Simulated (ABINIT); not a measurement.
## Sr3SnO (Pm-3m): zone-centre phonons

Which modes does Sr3SnO (Pm-3m) have at the zone centre?

Method: DFT LDA, scalar-relativistic, plane waves, PseudoDojo norm-conserving pseudopotentials, in ABINIT 10.8.3.

### 1. The starting structure

It takes space group Pm-3m (No. 221, cubic). Conventional cell: a = 5.120 Å, b = 5.120 Å, c = 5.120 Å, α = 90.00°, β = 90.00°, γ = 90.00°. Nearest to Sr lie 2 O at 2.56 Å. Nearest to Sn lie 12 Sr at 3.62 Å. Nearest to O lie 6 Sr at 2.56 Å. Farther neighbours and most contacts between anions are not listed.

### 2. A probe with smearing

A first run with smearing and empty bands tells whether the crystal has a gap, which decides between fixed occupations and smearing later on.

Input file probe.abi:

```
# ground state
tolvrs 1.0d-08
prtden 1
prtwf 1

# basis, mesh and filling
ecut 36.0
ngkpt 4 4 4
nshiftk 1
shiftk 0.0 0.0 0.0
istwfk *1
occopt 7
tsmear 0.005
nband 35
nstep 100
diemac 9.0
prtebands 0
prtgsr 0
useylm 1

# cell and atoms
acell 3*1.0 Angstrom
rprim 
    5.12 0.0 0.0
    0.0 5.12 0.0
    0.0 0.0 5.12
ntypat 3
znucl 38 50 8
natom 5
typat 1 1 1 2 3
xred 
    0.0 0.5 0.5
    0.5 0.0 0.5
    0.5 0.5 0.0
    0.0 0.0 0.0
    0.5 0.5 0.5
pp_dirpath "./pseudo"
pseudos "Sr.upf, Sn.upf, O.upf"
```

Launch:

```console
> OMP_NUM_THREADS=1 mpirun -n 10 abinit probe.abi > probe.log
```

Numbers of over 12 decimals in the logs are rounded to 6 here.

probe.abo, the main output file:

```text
[banners, grids, parts of the stress and lines that vanish by symmetry left out]
- input  file    -> probe.abi
- output file    -> probe.abo
- root for input  files -> probei
[...]
Symmetries : space group Pm -3 m (#221); Bravais cP (primitive cubic)
[...]
mpw =        9412          nfft =      157464          nkpt =          10
[...]
== DATASET  1 ==================================================================
[...]
cutoff_energies: {ecut:  36.0, pawecutdg:  -1.0, }
[...]
ETOT  1  -197.51381166956    -1.975E+02 2.935E-01 1.182E+03
 ETOT  2  -197.17343190222     3.404E-01 9.952E-03 3.608E+03
 ETOT  3  -198.06777603670    -8.943E-01 1.496E-02 2.197E+02
 ETOT  4  -198.11412607215    -4.635E-02 3.476E-03 1.400E+01
 ETOT  5  -198.11368390220     4.422E-04 1.960E-03 1.004E+01
[...]
ETOT 10  -198.11548231666    -3.794E-09 1.329E-04 3.643E-07
 ETOT 11  -198.11548231673    -7.665E-11 8.589E-05 7.278E-10
 At SCF step   11       vres2   =  7.28E-10 < tolvrs=  1.00E-08 =>converged.
[...]
sigma(1 1)=  1.00788187E-04  sigma(3 2)=  0.00000000E+00
  sigma(2 2)=  1.00788187E-04  sigma(3 1)=  0.00000000E+00
  sigma(3 3)=  1.00788187E-04  sigma(2 1)=  0.00000000E+00
[...]
convergence: {deltae: -7.665E-11, res2:  7.278E-10, residm:  8.589E-05, diffor: null, }
etotal    :  -1.98115482E+02
[...]
sigma(1 1)=  1.00788187E-04  sigma(3 2)=  0.00000000E+00
  sigma(2 2)=  1.00788187E-04  sigma(3 1)=  0.00000000E+00
  sigma(3 3)=  1.00788187E-04  sigma(2 1)=  0.00000000E+00
[...]
- sigma(1 1)=  2.96529085E+00  sigma(3 2)=  0.00000000E+00
- sigma(2 2)=  2.96529085E+00  sigma(3 1)=  0.00000000E+00
- sigma(3 3)=  2.96529085E+00  sigma(2 1)=  0.00000000E+00
[...]
fcart     -0.0000000000E+00 -0.0000000000E+00 -0.0000000000E+00
           strten      1.0078818729E-04  1.0078818729E-04  1.0078818729E-04
================================================================================

[key lines of the parts left out:]
pressure_GPa:  -2.9653E+00
```

Run time: 31 s. Hardware: 10 MPI ranks of Arm Neoverse N1, shared host.

Read from the output:

```yaml
volume_per_atom: 26.84 Å³
pressure: -2.965 GPa
gap_on_the_k_mesh: 0 eV
```

No gap opens on this mesh, so smearing is kept; the printed pressure holds the stress of the finite basis too.

### 3. Relaxation

The harmonic expansion needs vanishing forces, and a free crystal bears no stress, so cell and atoms are brought to rest. Stress is more sensitive to the basis than forces are: the last 3 Ha under the cutoff are smoothed with ecutsm, and the cutoff is raised above that of the later runs.

Input file relax.abi:

```
# relaxation
ionmov 2
optcell 2
dilatmx 1.08
ntime 40
tolmxf 1.0d-05
tolvrs 1.0d-14
prtwf 0
prtden 0
chksymtnons 0

# basis, mesh and filling
ecut 44.0
ecutsm 3.0
ngkpt 6 6 6
nshiftk 1
shiftk 0.0 0.0 0.0
istwfk *1
occopt 7
tsmear 0.01
nband 35
nstep 100
diemac 1000000.0
prtebands 0
prtgsr 0
useylm 1

# cell and atoms
acell 3*1.0 Angstrom
rprim 
    5.12 0.0 0.0
    0.0 5.12 0.0
    0.0 0.0 5.12
ntypat 3
znucl 38 50 8
natom 5
typat 1 1 1 2 3
xred 
    0.0 0.5 0.5
    0.5 0.0 0.5
    0.5 0.5 0.0
    0.0 0.0 0.0
    0.5 0.5 0.5
pp_dirpath "./pseudo"
pseudos "Sr.upf, Sn.upf, O.upf"
```

Launch:

```console
> OMP_NUM_THREADS=1 mpirun -n 16 abinit relax.abi > relax.log
```

relax.abo, the main output file:

```text
[banners, grids, parts of the stress and lines that vanish by symmetry left out]
- input  file    -> relax.abi
- output file    -> relax.abo
- root for input  files -> relaxi
[...]
Symmetries : space group Pm -3 m (#221); Bravais cP (primitive cubic)
[...]
mpw =       15984          nfft =      262144          nkpt =          20
[...]
== DATASET  1 ==================================================================
[...]
-    --> not optimal distribution: autoparal keyword recommended in input file <--
[...]
cutoff_energies: {ecut:  44.0, pawecutdg:  -1.0, }
[...]
ETOT  1  -197.40019738641    -1.974E+02 4.012E-01 2.115E+03
 ETOT  2  -197.34439465031     5.580E-02 2.143E-02 4.724E+03
 ETOT  3  -198.08074001443    -7.363E-01 1.851E-02 2.854E+02
 ETOT  4  -198.11561693703    -3.488E-02 2.258E-03 1.710E+01
 ETOT  5  -198.11507506281     5.419E-04 9.227E-04 1.733E+01
[...]
At SCF step   15       vres2   =  5.51E-15 < tolvrs=  1.00E-14 =>converged.
[...]
sigma(1 1)=  9.43461066E-05  sigma(3 2)=  0.00000000E+00
  sigma(2 2)=  9.43461066E-05  sigma(3 1)=  0.00000000E+00
  sigma(3 3)=  9.43461066E-05  sigma(2 1)=  0.00000000E+00
[...]
convergence: {deltae:  1.160E-11, res2:  5.511E-15, residm:  2.234E-04, diffor: null, }
etotal    :  -1.98117171E+02
[...]
ETOT  1  -198.11460482376    -1.981E+02 3.123E-01 3.022E+01
[...]
At SCF step   12       vres2   =  7.68E-15 < tolvrs=  1.00E-14 =>converged.
[...]
sigma(1 1)=  8.19843032E-05  sigma(3 2)=  0.00000000E+00
  sigma(2 2)=  8.19843032E-05  sigma(3 1)=  0.00000000E+00
  sigma(3 3)=  8.19843032E-05  sigma(2 1)=  0.00000000E+00
[...]
convergence: {deltae: -6.253E-12, res2:  7.680E-15, residm:  1.660E-05, diffor: null, }
etotal    :  -1.98117848E+02
[...]
ETOT  1  -198.01507046806    -1.980E+02 2.182E+00 1.046E+03
[...]
At SCF step   14       vres2   =  8.32E-16 < tolvrs=  1.00E-14 =>converged.
[...]
sigma(1 1)= -7.85241795E-06  sigma(3 2)=  0.00000000E+00
  sigma(2 2)= -7.85241795E-06  sigma(3 1)=  0.00000000E+00
  sigma(3 3)= -7.85241795E-06  sigma(2 1)=  0.00000000E+00
[...]
convergence: {deltae: -2.558E-12, res2:  8.317E-16, residm:  3.735E-06, diffor: null, }
etotal    :  -1.98119685E+02
[...]
ETOT  1  -198.11881560857    -1.981E+02 4.204E-06 8.447E+00
[...]
At SCF step   12       vres2   =  3.72E-15 < tolvrs=  1.00E-14 =>converged.
[...]
sigma(1 1)=  5.38747540E-07  sigma(3 2)=  0.00000000E+00
  sigma(2 2)=  5.38747540E-07  sigma(3 1)=  0.00000000E+00
  sigma(3 3)=  5.38747540E-07  sigma(2 1)=  0.00000000E+00
[...]
convergence: {deltae:  3.268E-12, res2:  3.717E-15, residm:  1.143E-07, diffor: null, }
etotal    :  -1.98119699E+02
[...]
ETOT  1  -198.11969517047    -1.981E+02 1.798E-07 3.460E-02
[...]
ETOT 10  -198.11969877345     2.362E-11 1.442E-08 6.490E-14
 ETOT 11  -198.11969877345     2.728E-12 1.454E-09 4.954E-16
 At SCF step   11       vres2   =  4.95E-16 < tolvrs=  1.00E-14 =>converged.
[...]
sigma(1 1)=  3.07525849E-09  sigma(3 2)=  0.00000000E+00
  sigma(2 2)=  3.07525849E-09  sigma(3 1)=  0.00000000E+00
  sigma(3 3)=  3.07525848E-09  sigma(2 1)=  0.00000000E+00
[...]
convergence: {deltae:  2.728E-12, res2:  4.954E-16, residm:  1.454E-09, diffor: null, }
etotal    :  -1.98119699E+02
[...]
At Broyd/MD step   5, gradients are converged :
[...]
sigma(1 1)=  3.07525849E-09  sigma(3 2)=  0.00000000E+00
  sigma(2 2)=  3.07525849E-09  sigma(3 1)=  0.00000000E+00
  sigma(3 3)=  3.07525848E-09  sigma(2 1)=  0.00000000E+00
[...]
- sigma(1 1)=  9.04772286E-05  sigma(3 2)=  0.00000000E+00
- sigma(2 2)=  9.04772284E-05  sigma(3 1)=  0.00000000E+00
- sigma(3 3)=  9.04772283E-05  sigma(2 1)=  0.00000000E+00
[...]
fcart     -0.0000000000E+00 -0.0000000000E+00 -0.0000000000E+00
           strten      3.0752584923E-09  3.0752584862E-09  3.0752584845E-09
================================================================================

[key lines of the parts left out:]
pressure_GPa:  -9.0477E-05
Total energy (etotal) [Ha]= -1.98119698773450E+02
```

Wall time 7.3 min (16 MPI ranks); 1.9 h of CPU time.

The steps of the relaxation:

```csv
step,energy less that of the first step (eV),largest force (eV/Å),volume (Å³)
1,0.0000,0.0000,134.22
2,-0.0184,0.0000,133.08
3,-0.0684,0.0000,126.15
4,-0.0688,0.0000,126.72
5,-0.0688,0.0000,126.68
```

```csv
"conventional cell, symmetrised",before,after,change
a (Å),5.120,5.022,-1.9 %
b (Å),5.120,5.022,-1.9 %
c (Å),5.120,5.022,-1.9 %
volume (Å³/atom),26.84,25.34,-5.6 %
```

Final coordinates:

```xyz
5
Lattice="5.0223 0.0000 0.0000 0.0000 5.0223 0.0000 0.0000 0.0000 5.0223" Properties=species:S:1:pos:R:3 pbc="T T T"
Sr    0.0000    2.5112    2.5112
Sr    2.5112    0.0000    2.5112
Sr    2.5112    2.5112    0.0000
Sn    0.0000    0.0000    0.0000
O     2.5112    2.5112    2.5112
```

Read from the output:

```
volume per atom : 25.34 Å³
pressure        : -9.05e-5 GPa
```

The volume changes by -5.6 % in this run and stands -5.6 % from the first cell.

### 4. Ground state

The response is built on these wavefunctions, so the potential is converged far more tightly than an energy would need. Smearing stays on, as the first look found no gap above 0.3 eV.

Input file gs.abi:

```
# ground state
tolvrs 1.0d-16
prtden 1
prtwf 1

# basis, mesh and filling
ecut 36.0
ngkpt 6 6 6
nshiftk 1
shiftk 0.0 0.0 0.0
istwfk *1
occopt 7
tsmear 0.01
nband 35
nstep 100
diemac 1000000.0
prtebands 0
prtgsr 0
useylm 1

# cell and atoms
acell 3*1.0 Angstrom
rprim 
    5.022305808 0.0 0.0
    0.0 5.022305808 0.0
    0.0 0.0 5.022305808
ntypat 3
znucl 38 50 8
natom 5
typat 1 1 1 2 3
xred 
    0.0 0.5 0.5
    0.5 0.0 0.5
    0.5 0.5 0.0
    0.0 0.0 0.0
    0.5 0.5 0.5
pp_dirpath "./pseudo"
pseudos "Sr.upf, Sn.upf, O.upf"
```

Launch:

```console
> OMP_NUM_THREADS=1 mpirun -n 16 abinit gs.abi > gs.log
```

gs.abo, the main output file:

```text
[banners, grids, parts of the stress and lines that vanish by symmetry left out]
- input  file    -> gs.abi
- output file    -> gs.abo
- root for input  files -> gsi
[...]
Symmetries : space group Pm -3 m (#221); Bravais cP (primitive cubic)
[...]
mpw =        8858          nfft =      157464          nkpt =          20
[...]
== DATASET  1 ==================================================================
[...]
-    --> not optimal distribution: autoparal keyword recommended in input file <--
[...]
cutoff_energies: {ecut:  36.0, pawecutdg:  -1.0, }
[...]
ETOT  1  -197.50532957035    -1.975E+02 2.999E-01 1.241E+03
 ETOT  2  -197.42897285285     7.636E-02 2.892E-02 2.539E+03
 ETOT  3  -198.08724196828    -6.583E-01 1.477E-02 1.701E+02
 ETOT  4  -198.11840832496    -3.117E-02 3.670E-03 3.861E+00
 ETOT  5  -198.11923784808    -8.295E-04 1.367E-03 1.079E+00
[...]
ETOT 15  -198.11931230151     2.274E-13 1.263E-04 5.445E-16
 ETOT 16  -198.11931230152    -9.408E-12 5.595E-05 6.771E-17
 At SCF step   16       vres2   =  6.77E-17 < tolvrs=  1.00E-16 =>converged.
[...]
sigma(1 1)=  5.24758211E-06  sigma(3 2)=  0.00000000E+00
  sigma(2 2)=  5.24758211E-06  sigma(3 1)=  0.00000000E+00
  sigma(3 3)=  5.24758211E-06  sigma(2 1)=  0.00000000E+00
[...]
convergence: {deltae: -9.408E-12, res2:  6.771E-17, residm:  5.595E-05, diffor: null, }
etotal    :  -1.98119312E+02
[...]
sigma(1 1)=  5.24758211E-06  sigma(3 2)=  0.00000000E+00
  sigma(2 2)=  5.24758211E-06  sigma(3 1)=  0.00000000E+00
  sigma(3 3)=  5.24758211E-06  sigma(2 1)=  0.00000000E+00
[...]
- sigma(1 1)=  1.54389196E-01  sigma(3 2)=  0.00000000E+00
- sigma(2 2)=  1.54389196E-01  sigma(3 1)=  0.00000000E+00
- sigma(3 3)=  1.54389196E-01  sigma(2 1)=  0.00000000E+00
[...]
fcart     -0.0000000000E+00 -0.0000000000E+00 -0.0000000000E+00
           strten      5.2475821063E-06  5.2475821063E-06  5.2475821063E-06
================================================================================

[key lines of the parts left out:]
pressure_GPa:  -1.5439E-01
```

Elapsed: 75 s, on 16 MPI ranks.

Read from the output:

```yaml
pressure: -0.1544 GPa
```

The cell stands at -0.15 GPa: the relaxation ran with a smoothed and higher cutoff, and the difference is a stress of the finite basis.

(Continued in part 2 of 3.)

[Host names and launcher messages were left out of these logs when they were recorded.]

[Logs are printed without paths, hosts, clocks, repeated set-up lines and the standing remarks that a program may print on its own settings, such as how far it seeks lower states.]

[Hosts, paths, dates, database ids (printed as entryN), source tags and the programs' standing remarks are cut or masked in the printed files.]
